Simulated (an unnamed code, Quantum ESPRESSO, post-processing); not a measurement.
# Tuning the work function of Rh(100), part 9 of 9

Wanted: work-function changes of Rh(100) along a row of adsorbates.

Quantum ESPRESSO 7.5; plane-wave DFT, PBEsol, GBRV ultrasoft pseudopotentials; geometry by the unnamed code with PAW datasets.

So far. Step 14 (Ground state, Pd overlayer): The covered face stands at 5.12 eV against 5.25 eV when clean. Step 14 (Ground state, Pd overlayer): Inside the slab this potential holds the local part of the pseudopotentials, which can be repulsive at the nuclei; only its value in the vacuum has a meaning of its own.

## 15. Projected density of states, Pd overlayer

Input file Pd.pdos.in:

```
&projwfc
  prefix = 'Pd.esm'
  outdir = './out'
  filpdos = 'Pd.pdos'
  Emin = -13.163
  Emax = -1.163
  DeltaE = 0.1
  ngauss = 0
  degauss = 0.01
/
```

Started as:

```bash
$ OMP_NUM_THREADS=1 mpirun -n 4 projwfc.x -in Pd.pdos.in > Pd.pdos.out
```

The program printed:

```text
[banner, memory and clock lines left out]
Program PROJWFC v.7.5 starts

          URL

     ./out/Pd.esm.save/

     IMPORTANT: XC functional enforced from input :
     Exchange-correlation= PBESOL
                           (   1   4  10   8   0   0   0)
     Any further DFT definition will be discarded
     Please, verify this is what you really want

     negative rho (up, down):  3.604E-01 0.000E+00

     Gaussian broadening (read from input): ngauss,degauss=   0    0.010000

     Calling projwave ....
     one sub-group per band group will be used

     linear algebra parallelized on   4 procs

  Problem Sizes
  natomwfc =           72
  nx       =           36
  nbnd     =           55
  nkstot   =           21
  npwx     =         1391
  nkb      =          133

     Atomic states used for projection
     (read from pseudopotential files):

     state #   1: atom   1 (Rh ), wfc  1 (l=1 m= 1)
     state #   2: atom   1 (Rh ), wfc  1 (l=1 m= 2)
     state #   3: atom   1 (Rh ), wfc  1 (l=1 m= 3)
     state #   4: atom   1 (Rh ), wfc  2 (l=2 m= 1)
     state #   5: atom   1 (Rh ), wfc  2 (l=2 m= 2)
     state #   6: atom   1 (Rh ), wfc  2 (l=2 m= 3)
     state #   7: atom   1 (Rh ), wfc  2 (l=2 m= 4)
     state #   8: atom   1 (Rh ), wfc  2 (l=2 m= 5)
     state #   9: atom   1 (Rh ), wfc  3 (l=0 m= 1)
     state #  10: atom   1 (Rh ), wfc  4 (l=1 m= 1)
     state #  11: atom   1 (Rh ), wfc  4 (l=1 m= 2)
     state #  12: atom   1 (Rh ), wfc  4 (l=1 m= 3)
     state #  13: atom   2 (Rh ), wfc  1 (l=1 m= 1)
     state #  14: atom   2 (Rh ), wfc  1 (l=1 m= 2)
     state #  15: atom   2 (Rh ), wfc  1 (l=1 m= 3)
     state #  16: atom   2 (Rh ), wfc  2 (l=2 m= 1)
     state #  17: atom   2 (Rh ), wfc  2 (l=2 m= 2)
     state #  18: atom   2 (Rh ), wfc  2 (l=2 m= 3)
     state #  19: atom   2 (Rh ), wfc  2 (l=2 m= 4)
     state #  20: atom   2 (Rh ), wfc  2 (l=2 m= 5)
     state #  21: atom   2 (Rh ), wfc  3 (l=0 m= 1)
     state #  22: atom   2 (Rh ), wfc  4 (l=1 m= 1)
     state #  23: atom   2 (Rh ), wfc  4 (l=1 m= 2)
     state #  24: atom   2 (Rh ), wfc  4 (l=1 m= 3)
     state #  25: atom   3 (Rh ), wfc  1 (l=1 m= 1)
     state #  26: atom   3 (Rh ), wfc  1 (l=1 m= 2)
     state #  27: atom   3 (Rh ), wfc  1 (l=1 m= 3)
     state #  28: atom   3 (Rh ), wfc  2 (l=2 m= 1)
     state #  29: atom   3 (Rh ), wfc  2 (l=2 m= 2)
     state #  30: atom   3 (Rh ), wfc  2 (l=2 m= 3)
     state #  31: atom   3 (Rh ), wfc  2 (l=2 m= 4)
     state #  32: atom   3 (Rh ), wfc  2 (l=2 m= 5)
     state #  33: atom   3 (Rh ), wfc  3 (l=0 m= 1)
     state #  34: atom   3 (Rh ), wfc  4 (l=1 m= 1)
     state #  35: atom   3 (Rh ), wfc  4 (l=1 m= 2)
     state #  36: atom   3 (Rh ), wfc  4 (l=1 m= 3)
     state #  37: atom   4 (Rh ), wfc  1 (l=1 m= 1)
     state #  38: atom   4 (Rh ), wfc  1 (l=1 m= 2)
     state #  39: atom   4 (Rh ), wfc  1 (l=1 m= 3)
     state #  40: atom   4 (Rh ), wfc  2 (l=2 m= 1)
     state #  41: atom   4 (Rh ), wfc  2 (l=2 m= 2)
     state #  42: atom   4 (Rh ), wfc  2 (l=2 m= 3)
     state #  43: atom   4 (Rh ), wfc  2 (l=2 m= 4)
     state #  44: atom   4 (Rh ), wfc  2 (l=2 m= 5)
     state #  45: atom   4 (Rh ), wfc  3 (l=0 m= 1)
     state #  46: atom   4 (Rh ), wfc  4 (l=1 m= 1)
     state #  47: atom   4 (Rh ), wfc  4 (l=1 m= 2)
     state #  48: atom   4 (Rh ), wfc  4 (l=1 m= 3)
     state #  49: atom   5 (Rh ), wfc  1 (l=1 m= 1)
     state #  50: atom   5 (Rh ), wfc  1 (l=1 m= 2)
     state #  51: atom   5 (Rh ), wfc  1 (l=1 m= 3)
     state #  52: atom   5 (Rh ), wfc  2 (l=2 m= 1)
     state #  53: atom   5 (Rh ), wfc  2 (l=2 m= 2)
     state #  54: atom   5 (Rh ), wfc  2 (l=2 m= 3)
     state #  55: atom   5 (Rh ), wfc  2 (l=2 m= 4)
     state #  56: atom   5 (Rh ), wfc  2 (l=2 m= 5)
     state #  57: atom   5 (Rh ), wfc  3 (l=0 m= 1)
     state #  58: atom   5 (Rh ), wfc  4 (l=1 m= 1)
     state #  59: atom   5 (Rh ), wfc  4 (l=1 m= 2)
     state #  60: atom   5 (Rh ), wfc  4 (l=1 m= 3)
     state #  61: atom   6 (Pd ), wfc  1 (l=1 m= 1)
     state #  62: atom   6 (Pd ), wfc  1 (l=1 m= 2)
     state #  63: atom   6 (Pd ), wfc  1 (l=1 m= 3)
     state #  64: atom   6 (Pd ), wfc  2 (l=2 m= 1)
     state #  65: atom   6 (Pd ), wfc  2 (l=2 m= 2)
     state #  66: atom   6 (Pd ), wfc  2 (l=2 m= 3)
     state #  67: atom   6 (Pd ), wfc  2 (l=2 m= 4)
     state #  68: atom   6 (Pd ), wfc  2 (l=2 m= 5)
     state #  69: atom   6 (Pd ), wfc  3 (l=0 m= 1)
     state #  70: atom   6 (Pd ), wfc  4 (l=1 m= 1)
     state #  71: atom   6 (Pd ), wfc  4 (l=1 m= 2)
     state #  72: atom   6 (Pd ), wfc  4 (l=1 m= 3)

[... projections of each state ...]
Lowdin Charges:

     Atom #   1: total charge =  14.9591, s =  0.3402,
     Atom #   1: total charge =  14.9591, p =  6.7359, pz=  2.1757, px=  2.2801, py=  2.2801,
     Atom #   1: total charge =  14.9591, d =  7.8831, dz2=  1.6774, dxz=  1.5693, dyz=  1.5693, dx2-y2=  1.5061, dxy=  1.5610,
     Atom #   2: total charge =  15.0124, s =  0.2971,
     Atom #   2: total charge =  15.0124, p =  6.9667, pz=  2.3362, px=  2.3152, py=  2.3152,
     Atom #   2: total charge =  15.0124, d =  7.7486, dz2=  1.6694, dxz=  1.4672, dyz=  1.4672, dx2-y2=  1.5287, dxy=  1.6161,
     Atom #   3: total charge =  14.9896, s =  0.2908,
     Atom #   3: total charge =  14.9896, p =  6.9311, pz=  2.3119, px=  2.3096, py=  2.3096,
     Atom #   3: total charge =  14.9896, d =  7.7677, dz2=  1.6332, dxz=  1.4985, dyz=  1.4985, dx2-y2=  1.4767, dxy=  1.6608,
     Atom #   4: total charge =  14.9757, s =  0.2911,
     Atom #   4: total charge =  14.9757, p =  6.9330, pz=  2.3122, px=  2.3104, py=  2.3104,
     Atom #   4: total charge =  14.9757, d =  7.7516, dz2=  1.6509, dxz=  1.4821, dyz=  1.4821, dx2-y2=  1.4952, dxy=  1.6413,
     Atom #   5: total charge =  14.9830, s =  0.2844,
     Atom #   5: total charge =  14.9830, p =  6.9179, pz=  2.3225, px=  2.2977, py=  2.2977,
     Atom #   5: total charge =  14.9830, d =  7.7807, dz2=  1.6798, dxz=  1.4715, dyz=  1.4715, dx2-y2=  1.5162, dxy=  1.6418,
     Atom #   6: total charge =  16.0062, s =  0.3304,
     Atom #   6: total charge =  16.0062, p =  6.6644, pz=  2.1426, px=  2.2609, py=  2.2609,
     Atom #   6: total charge =  16.0062, d =  9.0114, dz2=  1.8585, dxz=  1.8059, dyz=  1.8059, dx2-y2=  1.7009, dxy=  1.8402,
     Spilling Parameter:   0.0008

Note: The following floating-point exceptions are signalling: IEEE_DIVIDE_BY_ZERO IEEE_UNDERFLOW_FLAG
Note: The following floating-point exceptions are signalling: IEEE_DIVIDE_BY_ZERO IEEE_UNDERFLOW_FLAG
Note: The following floating-point exceptions are signalling: IEEE_DIVIDE_BY_ZERO IEEE_UNDERFLOW_FLAG
Note: The following floating-point exceptions are signalling: IEEE_DIVIDE_BY_ZERO IEEE_UNDERFLOW_FLAG
```

Numbers from this step:

| Item | Value |
| --- | --- |
| spilling of the projection | 8.00e-4 |

Projected DOS an atom over height of the atomic layer and energy from the Fermi level. Columns are the atomic layers from the bottom up.

Ten even steps from '0' (0.00 states/eV) to '9' (2.81 states/eV), each cell a mean:
```
333221
667662
754574
853355
846468
644438
744549
744448
666668
568867
444545
454456
453445
464465
375662
167751
034420
000000
000000
000000
000000
000000
```
Columns: height of the atomic layer (Å) from -4.81 to 4.81; rows upwards: energy from the Fermi level (eV) from -8.00 to 1.00.

The atomic orbitals miss 0.1 % of the occupied states; for empty states the projections can miss much more.

## 16. The series side by side

Against the clean face, with Pauling's electronegativity for orientation:

| overlayer | electronegativity | height over the top plane (Å) | change of work function (eV) | step from the unnamed code's dipole (eV) |
| --- | --- | --- | --- | --- |
| Ag | 1.93 | 2.17 | -0.59 | -0.61 |
| Au | 2.54 | 2.18 | +0.14 | +0.11 |
| Pd | 2.2 | 1.98 | -0.13 | -0.12 |

All levels:

| level | covered face (eV) | bare face (eV) | unnamed code, covered face (eV) | dipole by the unnamed code (e Å) |
| --- | --- | --- | --- | --- |
| clean | 5.25 | 5.217 | 5.082 | -0.001068 |
| Cu | - | - | 4.449 | 0.02517 |
| Ag | 4.658 | 5.218 | 4.489 | 0.02327 |
| Au | 5.391 | 5.22 | 5.206 | -0.005328 |
| Pd | 5.117 | 5.21 | 4.976 | 0.00389 |

## 17. A check by hand

Under Ag the faces differ by -0.56 eV. By the Helmholtz relation p = −Δφ A/180.95 = +0.0223 e Å a cell, or +0.11 D; the unnamed code's dipole is +0.0233 e Å.

## 18. Results

* work function of the clean face: 5.25 eV
* change under Ag: -0.59 eV
* change under Au: +0.14 eV
* change under Pd: -0.13 eV

On a clean face of 5.25 eV the changes run from -0.59 eV (Ag) to +0.14 eV (Au) (PBEsol, GBRV ultrasoft). The changes follow electronegativity: the more electronegative the overlayer, the higher the work function. Of 4 overlayers planned, 3 are shown; the others were not run or did not converge. The bare face moves by 0.01 eV over the row; it should not move at all, so the changes above are uncertain by about as much. Full 1×1 monolayers on one site are model structures; at this coverage neighbours depolarise each other, and real layers may take other sites or reconstruct. The upper layers were relaxed under PBE at the tabulated lattice constant. Spin-orbit coupling is left out; depending on the atoms that carry the levels of interest, it can split and shift them by tenths of an eV to an eV or more.

Comparison with the measured values:

| quantity | measured | PBEsol, GBRV ultrasoft, clean |
| --- | --- | --- |
| work function (clean (100) face) (eV) | 5.3 | 5.25 (-0.05 eV) |

Measured values from arxiv:1902.07811 (2019).

Verdict: The work function is off by -0.05 eV: good agreement. The grades are ours: good and fair within 3 and 7 % for the work function. Other measurements of the same face can differ from the value quoted by 0.1 to 0.2 eV.

[Logs are printed without paths, hosts, clocks, repeated set-up lines and the standing remarks that a program may print on its own settings, such as how far it seeks lower states.]

[Hosts, paths, dates, database ids (printed as entryN), source tags and the programs' standing remarks are cut or masked in the printed files.]

[Maps of the electrostatic potential energy from the unnamed code leave out the sawtooth potential of an applied field or a dipole correction, so their vacuum need not be flat; planar profiles and work functions include it.]
